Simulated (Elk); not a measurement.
# MgS (Niningerite): optical spectra by all-electron TDDFT kernels and BSE, part 2 of 2

Aim: the absorption spectrum of MgS (Niningerite) from independent particles, RPA, two TDDFT kernels and the Bethe-Salpeter equation.

Elk 11.2.3 (patched build); PBE with a scissors shift, linear response and BSE, all-electron APW+lo. Known limits of the many-body steps: not at the basis limit; coarse k mesh; bindings not settled in the k mesh.

So far. Step 8 (Adiabatic LDA kernel): ε(0) = 4.94, tallest peak 18.2 at 6.91 eV. Step 10 (BSE): ε(0) = 5.77, tallest peak 28.6 at 5.96 eV; lowest state 4.869 eV.

**11. BSE, triplet (no exchange term)**

Level of this step: Bethe-Salpeter equation on PBE with a scissors shift, all-electron APW+lo (Elk).

Input file elk.in:

```
tasks
  185
  186
  187

xctype
  20

rgkmax
  8.5

gmaxvr
  18.0

lmaxapw
  10

lmaxo
  8

nxlo
  2

lorbcnd
  .true.

autolinengy
  .true.

tshift
  .false.

ngridk
  4 4 4

vkloff
  0.05 0.15 0.25

nempty
  10

swidth
  0.00551

scissor
  0.05539

gmaxrf
  2.5

wplot
  284 100 0
  0.0 0.5227

optcomp
  1 1
  2 2
  3 3

nvbse
  3

ncbse
  3

hxbse
  .false.

sppath
  './'

avec
  0.0000000000 4.9164059721 4.9164059721
  4.9164059721 0.0000000000 4.9164059721
  4.9164059721 4.9164059721 0.0000000000

atoms
  2
  'Mg.in'
  1
  0.0000000000 0.0000000000 0.0000000000
  'S.in'
  1
  0.5000000000 0.5000000000 0.5000000000
```

Command:

```console
OMP_NUM_THREADS=4 elk > log
```

Numbers of over 12 decimals in the logs are rounded to 6 here.

Output:

```text
┌─────────────────────────────────┐
│ Elk code version 11.2.3 started │
└─────────────────────────────────┘

Info(readinput): the functional depends on the density's gradient
 muffin-tin radial points multiplied by    2.00000
 (not where nrmtscf is given)

┌────────────────────┐
│ Current task : 185 │
└────────────────────┘

Info(writehmlbse): setting up BSE Hamiltonian matrix
Info(hmldbse): 1 of 64 k-points
Info(hmldbse): 2 of 64 k-points
[... further progress lines ...]

Info(writehmlbse): BSE Hamiltonian matrix written to HMLBSE.OUT

┌────────────────────┐
│ Current task : 186 │
└────────────────────┘
Info(writeevbse): diagonalising the BSE Hamiltonian matrix

Info(writeevbse):
 BSE eigenvectors and eigenvalues written to EVBSE.OUT
 BSE eigenvalues written to EIGVAL_BSE.OUT

┌────────────────────┐
│ Current task : 187 │
└────────────────────┘

Info(dielectric_bse):
 dielectric tensor written to EPSILON_BSE_ij.OUT
 for components
  i = 1, j = 1
  i = 2, j = 2
  i = 3, j = 3

┌──────────────────┐
│ Elk code stopped │
└──────────────────┘
```

Wall time 25 s (4 threads of Arm Neoverse V1, shared host); peak memory 0.12 GiB; 98 s of CPU time.

The lowest triplet lies at 4.831 eV; without spin-orbit coupling triplets are dark, so no spectrum is read.

**12. BSE, no direct term**

elk.in: that of step 11 with these lines changed.

```diff
@@ -65,3 +65,3 @@
 
-hxbse
+hdbse
   .false.
```

Command:

```console
OMP_NUM_THREADS=4 elk > log
```

Output:

```text
┌─────────────────────────────────┐
│ Elk code version 11.2.3 started │
└─────────────────────────────────┘

Info(readinput): the functional depends on the density's gradient
 muffin-tin radial points multiplied by    2.00000
 (not where nrmtscf is given)

┌────────────────────┐
│ Current task : 185 │
└────────────────────┘

Info(writehmlbse): setting up BSE Hamiltonian matrix
Info(hmlxbse): 1 of 64 k-points
Info(hmlxbse): 2 of 64 k-points
[... further progress lines ...]

Info(writehmlbse): BSE Hamiltonian matrix written to HMLBSE.OUT

┌────────────────────┐
│ Current task : 186 │
└────────────────────┘
Info(writeevbse): diagonalising the BSE Hamiltonian matrix

Info(writeevbse):
 BSE eigenvectors and eigenvalues written to EVBSE.OUT
 BSE eigenvalues written to EIGVAL_BSE.OUT

┌────────────────────┐
│ Current task : 187 │
└────────────────────┘

Info(dielectric_bse):
 dielectric tensor written to EPSILON_BSE_ij.OUT
 for components
  i = 1, j = 1
  i = 2, j = 2
  i = 3, j = 3

┌──────────────────┐
│ Elk code stopped │
└──────────────────┘
```

The job ended after 10 s (4 threads; peak memory 0.12 GiB; 51 s of CPU time).

ε(0) = 4.76, tallest peak 16.8 at 7.01 eV; lowest state 5.479 eV.

**13. BSE, fewer transitions**

elk.in: that of step 12 with these lines changed.

```diff
@@ -60,9 +60,6 @@
 nvbse
-  3
+  2
 
 ncbse
-  3
-
-hdbse
-  .false.
+  2
```

Command:

```console
OMP_NUM_THREADS=4 elk > log
```

Output:

```text
┌─────────────────────────────────┐
│ Elk code version 11.2.3 started │
└─────────────────────────────────┘

Info(readinput): the functional depends on the density's gradient
 muffin-tin radial points multiplied by    2.00000
 (not where nrmtscf is given)

┌────────────────────┐
│ Current task : 185 │
└────────────────────┘

Info(writehmlbse): setting up BSE Hamiltonian matrix
Info(hmlxbse): 1 of 64 k-points
Info(hmlxbse): 2 of 64 k-points
[... further progress lines ...]

Info(writehmlbse): BSE Hamiltonian matrix written to HMLBSE.OUT

┌────────────────────┐
│ Current task : 186 │
└────────────────────┘
Info(writeevbse): diagonalising the BSE Hamiltonian matrix

Info(writeevbse):
 BSE eigenvectors and eigenvalues written to EVBSE.OUT
 BSE eigenvalues written to EIGVAL_BSE.OUT

┌────────────────────┐
│ Current task : 187 │
└────────────────────┘

Info(dielectric_bse):
 dielectric tensor written to EPSILON_BSE_ij.OUT
 for components
  i = 1, j = 1
  i = 2, j = 2
  i = 3, j = 3

┌──────────────────┐
│ Elk code stopped │
└──────────────────┘
```

Elapsed: 25 s, on 4 threads; peak memory 0.11 GiB.

ε(0) = 5.12, tallest peak 29.4 at 6.01 eV; lowest state 4.876 eV.

**14. BSE, beyond Tamm-Dancoff**

elk.in: that of step 13 with these lines changed.

```diff
@@ -60,6 +60,9 @@
 nvbse
-  2
+  3
 
 ncbse
-  2
+  3
+
+bsefull
+  .true.
```

Command:

```console
OMP_NUM_THREADS=4 elk > log
```

Output:

```text
┌─────────────────────────────────┐
│ Elk code version 11.2.3 started │
└─────────────────────────────────┘

Info(readinput): the functional depends on the density's gradient
 muffin-tin radial points multiplied by    2.00000
 (not where nrmtscf is given)

┌────────────────────┐
│ Current task : 185 │
└────────────────────┘

Info(writehmlbse): setting up BSE Hamiltonian matrix
Info(hmlxbse): 1 of 64 k-points
Info(hmlxbse): 2 of 64 k-points
[... further progress lines ...]

Info(writehmlbse): BSE Hamiltonian matrix written to HMLBSE.OUT

┌────────────────────┐
│ Current task : 186 │
└────────────────────┘
Info(writeevbse): diagonalising the BSE Hamiltonian matrix

Info(writeevbse):
 BSE eigenvectors and eigenvalues written to EVBSE.OUT
 BSE eigenvalues written to EIGVAL_BSE.OUT

┌────────────────────┐
│ Current task : 187 │
└────────────────────┘

Info(dielectric_bse):
 dielectric tensor written to EPSILON_BSE_ij.OUT
 for components
  i = 1, j = 1
  i = 2, j = 2
  i = 3, j = 3

┌──────────────────┐
│ Elk code stopped │
└──────────────────┘
```

Elapsed: 57 s, on 4 threads; peak memory 0.15 GiB.

ε(0) = 5.79, tallest peak 28.8 at 5.96 eV; lowest state 4.869 eV.

**15. BSE, more valence bands than there are**

elk.in: that of step 14 with these lines changed.

```diff
@@ -60,3 +60,3 @@
 nvbse
-  3
+  200
 
@@ -64,5 +64,2 @@
   3
-
-bsefull
-  .true.
```

Command:

```console
OMP_NUM_THREADS=4 elk > log
```

Output:

```text
┌─────────────────────────────────┐
│ Elk code version 11.2.3 started │
└─────────────────────────────────┘

Info(readinput): the functional depends on the density's gradient
 muffin-tin radial points multiplied by    2.00000
 (not where nrmtscf is given)

┌────────────────────┐
│ Current task : 185 │
└────────────────────┘

Error(genidxbse): not enough valence states, reduce nvbse
```

Elapsed: 0.38 s, on 4 threads; peak memory 0.09 GiB.

The run stopped with an error after 0.38 s.

The program's words: Error(genidxbse): not enough valence states, reduce nvbse

The fault put into this input: more valence bands than there are.

**16. The spectra together**

All on the shifted 4×4×4 mesh, broadened by 0.15 eV. Times are wall times on 4 threads of Arm Neoverse V1, shared host, good to a factor of about two. BSE times leave out the screening step.

| level | ε(0) | tallest peak (eV) | height | lowest state (eV) | binding (eV) | time |
| --- | --- | --- | --- | --- | --- | --- |
| independent particles | 5.45 | 6.96 | 21.3 | - | - | 1.4 s |
| RPA with local fields | 4.81 | 6.91 | 17.6 | - | - | 3.4 s |
| bootstrap kernel | 5.42 | 6.71 | 28.4 | - | - | 3.3 s |
| adiabatic LDA kernel | 4.94 | 6.91 | 18.2 | - | - | 4.5 s |
| BSE | 5.77 | 5.96 | 28.6 | 4.869 | 0.592 | 34 s |
| BSE, triplet (no exchange term) | - | - | - | 4.831 | 0.631 | 25 s |
| BSE, no direct term | 4.76 | 7.01 | 16.8 | 5.479 | -0.017 | 10 s |
| BSE, fewer transitions | 5.12 | 6.01 | 29.4 | 4.876 | 0.586 | 25 s |
| BSE, beyond Tamm-Dancoff | 5.79 | 5.96 | 28.8 | 4.869 | 0.592 | 57 s |

**17. Outcome**

- PBE gap: 2.78 eV
- TB09 gap: 4.03 eV (loop not fully converged; the shift rests on it)
- lowest exciton, BSE: 4.87 eV (not settled in the k mesh)
- kernel nearest to BSE: bootstrap kernel

In words: Judged by the weight under ε₂ up to 1 eV above the direct gap, bootstrap kernel comes nearest to BSE (38 % of it); the others hold 20 % (independent particles), 18 % (adiabatic LDA kernel) and 18 % (RPA with local fields). BSE puts the lowest exciton at 4.87 eV, 0.59 eV under the least direct gap on this mesh; one mesh cell's Coulomb term is 0.65 eV, so the binding is not shown settled. Local fields lower ε(0) from 5.45 to 4.81. BSE gives 5.77 from its narrow window of bands, against 4.76 without the direct term. No kernel puts its tallest peak under the direct gap; smaller peaks under it are not judged by this test. The variant «triplet (no exchange term)» moves the lowest state by −0.039 eV. The variant «no direct term» moves the lowest state by +0.609 eV. The variant «fewer transitions» moves the lowest state by +0.006 eV. The variant «beyond Tamm-Dancoff» moves the lowest state by under 1 meV. The mesh is coarse, so peak shapes are jagged and only trends between levels carry over. The shifted mesh breaks the symmetry, so axes that should agree can differ.

[Paths, hosts, dates, memory and timing lines, banners, echoed tables and standing remarks are left out of the program output.]

[Logs are printed without paths, hosts, clocks, repeated set-up lines and the standing remarks that a program may print on its own settings, such as how far it seeks lower states.]

[Runs of the session that timed out or met a known fault of the program may be left out.]

[Hosts, paths, dates, database ids (printed as entryN), source tags and the programs' standing remarks are cut or masked in the printed files.]
